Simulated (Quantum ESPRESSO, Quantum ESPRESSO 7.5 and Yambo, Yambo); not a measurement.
# InP (F-43m): Bethe-Salpeter spectra with Yambo

Wanted: excitons and ε₂ of InP (F-43m), with cost.

Calculated with Quantum ESPRESSO 7.5 and Yambo 5.3.0; PBE and many-body steps on it, plane waves.

## 1. Starting point

It takes space group F-43m (No. 216, cubic). Conventional cell: a = 5.869 Å, b = 5.869 Å, c = 5.869 Å, α = 90.00°, β = 90.00°, γ = 90.00°. Nearest to In lie 4 P at 2.54 Å. Nearest to P lie 4 In at 2.54 Å. Farther neighbours are not listed.

As a file:

```cif
data_structure
_symmetry_space_group_name_H-M 'P 1'
_symmetry_Int_Tables_number 1
_cell_length_a 4.1498
_cell_length_b 4.1498
_cell_length_c 4.1498
_cell_angle_alpha 60.000
_cell_angle_beta 60.000
_cell_angle_gamma 60.000
_cell_volume 50.53
loop_
_atom_site_label
_atom_site_type_symbol
_atom_site_fract_x
_atom_site_fract_y
_atom_site_fract_z
_atom_site_occupancy
In1 In 0.00000 0.00000 0.00000 1
P2 P 0.25000 0.25000 0.25000 1
```

The cell and positions come from the Crystallography Open Database and are kept as given unless a step says otherwise.

## 2. Empty states on the mesh, 4×4×4 mesh, 254 bands

This step: Quantum ESPRESSO 7.5; DFT, PBE with spin-orbit coupling, plane waves, norm-conserving pseudopotentials.

The sums over transitions need many empty states on a uniform mesh; this step solves for them.

Input file pw.in:

```
&control
  calculation = 'nscf'
  prefix = 'x'
  outdir = 'o'
  pseudo_dir = 'pseudo'
/
&system
  ibrav = 0
  nat = 2
  ntyp = 2
  ecutwfc = 80.0
  nbnd = 254
  force_symmorphic = .true.
  noncolin = .true.
  lspinorb = .true.
/
&electrons
  conv_thr = 1e-9
  electron_maxstep = 80
  diago_full_acc = .true.
  diago_thr_init = 5e-6
/
ATOMIC_SPECIES
  In 114.82 In.upf
  P 30.974 P.upf
CELL_PARAMETERS angstrom
  -0.0000000000 2.9343500000 2.9343500000
  2.9343500000 -0.0000000000 2.9343500000
  2.9343500000 2.9343500000 -0.0000000000
ATOMIC_POSITIONS crystal
  In 0.0000000000 0.0000000000 0.0000000000
  P 0.2500000000 0.2500000000 0.2500000000
K_POINTS automatic
  4 4 4 0 0 0
```

Started as:

```console
> OMP_NUM_THREADS=1 mpirun -n 4 pw.x -nk 4 -in pw.in > pw.out
```

The log of the run:

```text
Program PWSCF v.7.5 starts

     This program is part of the open-source Quantum ESPRESSO suite
     for quantum simulation of materials; please cite
         "P. Giannozzi et al., J. Phys.:Condens. Matter 21 395502 (2009);
         "P. Giannozzi et al., J. Phys.:Condens. Matter 29 465901 (2017);
         "P. Giannozzi et al., J. Chem. Phys. 152 154105 (2020);
     in publications or presentations arising from this work. More details at

     Atomic positions and unit cell read from directory:
     o/x.save/

     Message from routine setup:
[...]
37.5521  37.5521  39.3225  39.3225  39.5101  39.5101  39.8821  39.8821
     [... 20 further rows ...]
    95.3651  95.3651  95.3728  95.3728  96.8557  96.8557  96.8717  96.8717
    97.7633  97.7633  98.2643  98.2643  98.9436  98.9436

          k = 0.3536 0.0000 0.0000 (  4088 PWs)   bands (ev):

     [... further k-points ...]

     highest occupied, lowest unoccupied level (ev):     8.2946    8.9539

     XML data file, pseudopotentials, collected wavefunctions

=------------------------------------------------------------------------------=
   JOB DONE.
=------------------------------------------------------------------------------=
```

Elapsed: 44 s, on 4 MPI ranks of Intel Xeon Platinum 8259CL at 2.50GHz (Skylake/Cascade Lake), shared host; peak memory 0.96 GiB; 2.9 min of CPU time.

This step gave:

* gap: 0.6593 eV
* k of the valence top: 0, 0, 0
* k of the conduction bottom: 0, 0, 0
* least direct gap: 0.6593 eV
* k points computed: 8
* lowest point of the top converged band, above the valence top: 89.0015 eV

On this mesh the gap is 0.659 eV.

The density comes from a self-consistent run that is not shown, made with spin-orbit coupling and fully relativistic files.

## 3. Conversion and set-up

This step: Yambo 5.3.0; conversion and set-up on PBE with spin-orbit coupling, plane waves, norm-conserving pseudopotentials.

The states are converted to the many-body program's format and the q mesh is built.

Started as:

```console
> (cd o/x.save; p2y > p2y.log; mv SAVE ../..); yambo > setup.log
```

The log of the run:

```text
 Yambo, version 5.3.0

 [02] CORE Variables Setup
 =========================

  [02.01] Unit cells
  ==================

  Cell kind             :  FCC
  Atoms in the cell     :  In  P
  number of In atoms    :  1
  number of P  atoms    :  1

  List of atomic masses
  Mass of In    :  114.8200
  Mass of P     :  30.97400

  List of atomic coordinates    : [cc]
  In1       :  0.000000  0.000000  0.000000  order 1
  P1       :  2.772559  2.772559  2.772559  order 2

  Alat factors          :  5.545118  5.545118  5.545118 [a.u.]
  Direct lattice volume :  341.0062 [a.u.]
[...]
==========================================

 IBZ Q-points                                      :   8
 BZ  Q-points                                      :   64

 K/Q-points units:
 rlu = crystal or reduced units; cc = cartesian coordinates; iku = interal k-units

 Q [1]          [rlu]:  0.000000  0.000000  0.000000
 Q [2]          [rlu]:  0.92257E-17  0.92257E-17  0.25000
 Q [3]          [rlu]: -0.18451E-16 -0.18451E-16 -0.50000
[...]
Q [7]          [rlu]: -0.40653E-17 -0.50000     -0.50000
 Q [8]          [rlu]:  0.250000 -0.500000 -0.250000

  [03.01] X indexes
  =================

   [03.01.01] Sigma indexes
   ========================

 [06] Game Over & Game summary
```

Hardware: 1 MPI rank.

## 4. Screening and self-energy, 4×4×4 mesh, 254 bands, screening to 197.3 eV

G0W0 replaces the xc potential by the self-energy, built once from these orbitals. Only a window of levels is corrected, while the sums run over the empty bands that the input names.

This step: G0W0 on PBE with spin-orbit coupling, plane waves, norm-conserving pseudopotentials.

Input file gw1.in:

```
HF_and_locXC
gw0
dyson
ppa
em1d
rim_cut
RandQpts= 1000000
RandGvec= 1 RL
EXXRLvcs= 80 Ry
VXCRLvcs= 320 Ry
Chimod= "HARTREE"
% BndsRnXp
 1 | 254 |
%
NGsBlkXp= 14.5 Ry
% LongDrXp
 1 | 1 | 1 |
%
% GbndRnge
 1 | 254 |
%
DysSolver= "n"
ExtendOut
PPAPntXp= 27.21138 eV
% QPkrange
 1 | 1 | 23 | 30 |
%
```

Started as:

```console
> OMP_NUM_THREADS=2 mpirun -n 2 yambo -F gw1.in -J gw1 -C gw1 > gw1.log
```

The log of the run:

```text
 Yambo, version 5.3.0

 [02] CORE Variables Setup
 =========================

  [... cell, symmetries and grids as in the set-up ...]

  [02.05] Energies & Occupations
  ==============================

  [X] === General ===
  [X] Electronic Temperature                        :  0.000000  0.000000 [eV K]
  [X] Bosonic    Temperature                        :  0.000000  0.000000 [eV K]
  [X] Finite Temperature mode                       : no
  [X] El. density                                   :  0.51453E+24 [cm-3]
[...]
Sx RL components                                 :   4279

   QP @ state[ 1 ] K range                          :  1  1
   QP @ state[ 1 ] b range                          :  23  30
   GF energies kind                                 : Perdew, Burke & Ernzerhof(X)+Perdew, Burke & Ernzerhof(C)
   GF WF`s kind                                     : Perdew, Burke & Ernzerhof(X)+Perdew, Burke & Ernzerhof(C)
   Xs energies kind                                 : Perdew, Burke & Ernzerhof(X)+Perdew, Burke & Ernzerhof(C)
   Xs WF`s kind                                     : Perdew, Burke & Ernzerhof(X)+Perdew, Burke & Ernzerhof(C)

 [11] Game Over & Game summary
```

Numbers from this step:

```
G0W0 gap on the points computed              : 1.345 eV
starting gap on the mesh                     : 0.6593 eV
k of the valence top                         : 0, 0, 0
k of the conduction bottom                   : 0, 0, 0
least direct G0W0 gap on the computed points : 1.345 eV
```

The gap on the mesh goes from 0.66 eV to 1.34 eV, a correction of +0.69 eV.

The gap opens by 0.685 eV; the next steps shift the empty bands rigidly by 0.685 eV.

## 5. Excitons

Optical absorption needs the electron-hole interaction, solved here in a basis of vertical transitions on the mesh.

This step: Bethe-Salpeter equation on PBE with a scissors shift with spin-orbit coupling, plane waves, norm-conserving pseudopotentials.

Input file bse3.in:

```
optics
bss
bse
em1s
dipoles
rim_cut
RandQpts= 1000000
RandGvec= 1 RL
Chimod= "HARTREE"
BSKmod= "SEX"
BSEmod= "resonant"
BSSmod= "d"
BSENGexx= 30 Ry
BSENGBlk= 6 Ry
% BSEQptR
 1 | 1 |
%
% BSEBands
 21 | 34 |
%
% BEnRange
 0 | 6 | eV
%
% BDmRange
 0.1 | 0.1 | eV
%
BEnSteps= 121
% BLongDir
 1 | 0 | 0 |
%
% BndsRnXs
 1 | 132 |
%
NGsBlkXs= 6 Ry
% LongDrXs
 1 | 1 | 1 |
%
% KfnQP_E
 0.685 | 1.0 | 1.0 |
%
WRbsWF
```

Started as:

```console
> OMP_NUM_THREADS=2 mpirun -n 2 yambo -F bse3.in -J bse3 -C bse3 > bse3.log
```

The log of the run:

```text
 Yambo, version 5.3.0

 [02] CORE Variables Setup
 =========================

  [... cell, symmetries and grids as in the set-up ...]

  [02.05] Energies & Occupations
  ==============================

  [X] === General ===
  [X] Electronic Temperature                        :  0.000000  0.000000 [eV K]
  [X] Bosonic    Temperature                        :  0.000000  0.000000 [eV K]
  [X] Finite Temperature mode                       : no
  [X] El. density                                   :  0.51453E+24 [cm-3]
  [X] Fermi Level                                   :  8.294647 [eV]

  [X] === Gaps and Widths ===
  [X] Conduction Band Min                           :  0.659272 [eV]
  [X] Valence Band Max                              :  0.000000 [eV]
  [X] Filled Bands                                  :  26
  [X] Empty Bands                                   :   27  254
  [X] Direct Gap                                    :  0.659272 [eV]
  [X] Direct Gap localized at k                     :  1
  [X] Indirect Gap                                  :  0.659272 [eV]
  [X] Indirect Gap between kpts                     :  1  1
  [X] Last valence band width                       :  2.861029 [eV]
  [X] 1st conduction band width                     :  3.600576 [eV]

 [03] Transferred momenta grid and indexing
 ==========================================

 [BZ sampling] Q-grid is User defined and/or read from the database

 IBZ Q-points                                      :   8
 BZ  Q-points                                      :   64

 K/Q-points units:
 rlu = crystal or reduced units; cc = cartesian coordinates; iku = interal k-units

 Q [1]          [rlu]:  0.000000  0.000000  0.000000
 Q [2]          [rlu]:  0.92257E-17  0.92257E-17  0.25000
 Q [3]          [rlu]: -0.18451E-16 -0.18451E-16 -0.50000
 Q [4]          [rlu]:  0.20327E-17  0.25000      0.25000
 Q [5]          [rlu]: -0.25051E-16  0.25000      0.50000
 Q [6]          [rlu]: -0.73963E-16  0.25000     -0.25000
 Q [7]          [rlu]: -0.40653E-17 -0.50000     -0.50000
 Q [8]          [rlu]:  0.250000 -0.500000 -0.250000

  [03.01] X + BSE indexes
  =======================

   [03.01.01] Sigma indexes
   ========================

 [04] Coloumb potential Random Integration (RIM)
 ===============================================

  [04.01] RIM initialization
  ==========================

  * Diagonal components only detected *

  8 x (sBL volume)        :  0.090926 [a.u.]
  sBZ random points       :  1000000
  Points outside the sBZ  :   7987327
  RL volume               :  0.727407 [a.u.]
  Integrated volume       :  0.728561 [a.u.]

  [04.02] RIM integrals
  =====================

  Gamma point sphere radius             :  0.081567 [a.u.]
  Points outside the sphere             :   799513
  [Int_sBZ(q=0) 1/q^2]*(Vol_sBZ)^(-1/3) =:  7.764325
                                 should be <:  7.795600

  Summary of Coulomb integrals for non-metallic bands |Q|[au] RIM/Bare

  Q [1] 0.100000E-4 0.995988 * Q [2] 0.245324 1.066027
  Q [4] 0.283276 1.064776 * Q [6] 0.400612 1.027388
  Q [5] 0.469759 1.020443 * Q [3] 0.490648 1.018189
  Q [7] 0.566551 1.014848 * Q [8] 0.633423 1.011845

 [WARNING] [Xs] User bands 1-132 break level degeneracy

 [05] External/Internal QP corrections
 =====================================

 [QP_apply] Action to be applied: USER defined scissor

  [05.01]  QP corrections report
  ==============================

  [K+QP] === General ===
  [K+QP] Electronic Temperature                     :  0.000000  0.000000 [eV K]
  [K+QP] Bosonic    Temperature                     :  0.000000  0.000000 [eV K]
  [K+QP] Finite Temperature mode                    : no
  [K+QP] El. density                                :  0.51453E+24 [cm-3]
  [K+QP] Fermi Level                                :  0.000000 [eV]

  [K+QP] === Gaps and Widths ===
  [K+QP] Conduction Band Min                        :  1.344272 [eV]
  [K+QP] Valence Band Max                           :  0.000000 [eV]
  [K+QP] Filled Bands                               :  26
  [K+QP] Empty Bands                                :   27  254
  [K+QP] Direct Gap                                 :  1.344272 [eV]
  [K+QP] Direct Gap localized at k                  :  1
  [K+QP] Indirect Gap                               :  1.344272 [eV]
  [K+QP] Indirect Gap between kpts                  :  1  1
  [K+QP] Last valence band width                    :  2.861029 [eV]
  [K+QP] 1st conduction band width                  :  3.600576 [eV]

  [coarse-grid] Minimum Bare Gap        [ev]:  0.659272
  [coarse-grid] Minimum Gap Correction  [ev]:  0.685000

  Eqp @ K [1]
  -114.9666 -114.9666  -78.0737  -78.0737  -71.4289  -71.4289  -71.4289  -71.4289
  -14.66581 -14.66581 -14.66581 -14.66581 -13.88241 -13.88241 -13.78124 -13.78124
   -13.781      -13.781      -11.522      -11.522     -0.98835E-01 -0.98835E-01 -0.58316E-09 -0.49087E-09
  -0.23269E-09   0.0000       1.3443       1.3443       4.4332       4.4332       4.8886       4.8886
    4.88865   4.88865   9.23299   9.23299  10.06228  10.06228  10.06228  10.06228
   11.83351  11.83351  11.89412  11.89412  11.89412  11.89412  14.56195  14.56195
[...]
Eqp @ K [2]
[...]
Eqp @ K [3]
[...]
Eqp @ K [4]
[...]
Eqp @ K [5]
[...]
[... 2 further k-points ...]
  Eqp @ K [8]
[...]
6.84914   6.89062  10.77328  10.81110  11.84044  11.96367  12.64198  12.68326
   12.70084  12.76882  15.12793  15.14204  17.22865  17.44719  17.98566  18.00092
   18.03814  18.20008  18.23201  18.23258  19.15969  19.15989  19.63124  19.64935

 [06] Dipoles
 ============

  [06.01] Setup: observables and procedures
  =========================================

  [WARNING] [x,Vnl] slows the Dipoles computation. To neglect it rename the ns.kb_pp file

  [WARNING] [r,Vnl^pseudo] included in position and velocity dipoles.

  [WARNING] In case H contains other non local terms, these are neglected

 [07] Static Dielectric Matrix
 =============================

 [WR./bse3//ndb.em1s]------------------------------------------------------------
  Brillouin Zone Q/K grids (IBZ/BZ)                :    8   64    8   64
  RL vectors                                       :   5029 [WF]
  Coulomb cutoff potential                         : none
  Electronic Temperature                           :  0.000000 [K]
  Bosonic    Temperature                           :  0.000000 [K]
  Static diel. fun.  energies                      : Perdew, Burke & Ernzerhof(X)+Perdew, Burke & Ernzerhof(C)
  wavefunctions                                    : Perdew, Burke & Ernzerhof(X)+Perdew, Burke & Ernzerhof(C)
  Global Gauge                                     : length
  X matrix size                                    :   89
  X band range                                     :    1  132
  X e/h energy range                               : -1.000000 -1.000000 [eV]
  X Time ordering                                  : T
  X Hxc Kernel                                     : HARTREE
  X Drude frequency                                :  0.000000  0.000000
  X poles                                          :  100.0000 [o/o]
  RL vectors in the sum                            :   5029
  [r,Vnl] included                                 : yes
  Field direction                                  :  0.577350E-5  0.577350E-5  0.577350E-5
  BZ energy Double Grid                            : no
  BZ energy DbGd points                            : 0
  BZ Q point size factor                           : -1.000000
  X Optical Averaged directions                    : none

 [08] Bethe Salpeter Equation driver
 ===================================

  [08.01] Bethe Salpeter Equation @q1
  ===================================

   [08.01.01] Transition pre-analysis @q1
   ======================================

   [08.01.02] Transition Groups build-up @q1
   =========================================

   [BSK] Transition groups (total):  16
   [BSK] Size (resonant):  3072
   [BSK]         (total):  3072
   [BSK] N. of matrices :  1

   [08.01.03] Loading Dipoles @q1
   ==============================

   [08.01.04] Independent Particles properties @q1
   ===============================================

   ==========================================================

   [BSE] Exchange components :   965
   [BSE] Correlation components :    89   387

    [08.01.05.01] Screened interaction header I/O
    =============================================

    [08.01.05.02] Main kernel loop
    ==============================

    [08.01.05.03] Wave-Function Phases
    ==================================

    [BSE] WF phases found       :  37.72321 [o/o]

   [08.01.06] BSE solver(s) @q1
   ============================

   [08.01.07] Diago Solver @q1
   ===========================

 [11] Game Over & Game summary
```

Numbers from this step:

| Property | Result |
| --- | --- |
| transitions in the window | 3072 |
| direct gap of the transition levels | 1.344 eV |
| lowest state | 1.274 eV |
| first strong exciton (over a fiftieth of the strongest listed) | 1.291 eV |
| binding of the lowest state below the direct gap | 0.07016 eV |
| Coulomb term of one mesh cell | 0.06404 eV |

The binding is 1.1 times the screened Coulomb term of one mesh cell (0.06 eV), so it is not shown settled.

The lowest state lies at 1.274 eV, 0.070 eV under the direct gap.

Lines within 3 meV are set at the lowest of them, and the highest group, which the list may cut short, is left out. Lines of the exciton spectrum (strongest = 100):

```
position (eV)  lines merged  strength, relative
        1.274             5                 0.0
        1.290             3                 100
        1.373             1                 0.0
        1.384             3                  69
        2.786             5                 0.0
        2.818             3                  36
```

The ε₂ has structure finer than the step of the table below, so its rows give means over 0.25 eV, whole bins alone (the curve runs from 0 to 6 eV). Peaks (eV: height): BSE 1.300: 103, 2.900: 83.4, 4.550: 55.6; no electron-hole interaction 1.350: 94.6, 3.050: 65.7, 4.950: 55.9.

Field along x; broadening 0.1 eV; transition window only. Limits: finite bands, cutoff and mesh; mesh may overstate the screening; coarse k mesh; exciton not shown settled in the k mesh. ε₂ against photon energy; means over each step:

```
photon energy (eV)   BSE  no electron-hole interaction
              0.25  1.28                          1.05
              0.50  2.09                          1.66
              0.75  4.16                          3.15
              1.00  13.3                          8.91
              1.25  72.6                          53.0
              1.50  43.9                          49.4
              1.75  8.52                          9.00
              2.00  4.30                          3.81
              2.25  4.21                          3.03
              2.50  8.40                          4.16
              2.75  43.1                          12.6
              3.00  52.5                          52.6
              3.25  11.9                          29.0
              3.50  4.22                          6.35
              3.75  3.04                          3.28
              4.00  3.89                          3.18
              4.25  11.4                          6.03
              4.50  43.7                          21.9
              4.75  28.0                          39.1
              5.00  14.7                          42.6
              5.25  5.04                          17.0
              5.50  2.83                          6.13
              5.75  4.86                          8.12
```

[end of part 1 of 3]

[Paths, hosts, dates, memory and timing lines, banners, echoed tables and standing remarks are left out of the program output.]

[Logs are printed without paths, hosts, clocks, repeated set-up lines and the standing remarks that a program may print on its own settings, such as how far it seeks lower states.]

[Runs of the session that timed out or met a known fault of the program may be left out.]

[Hosts, paths, dates, database ids (printed as entryN), source tags and the programs' standing remarks are cut or masked in the printed files.]
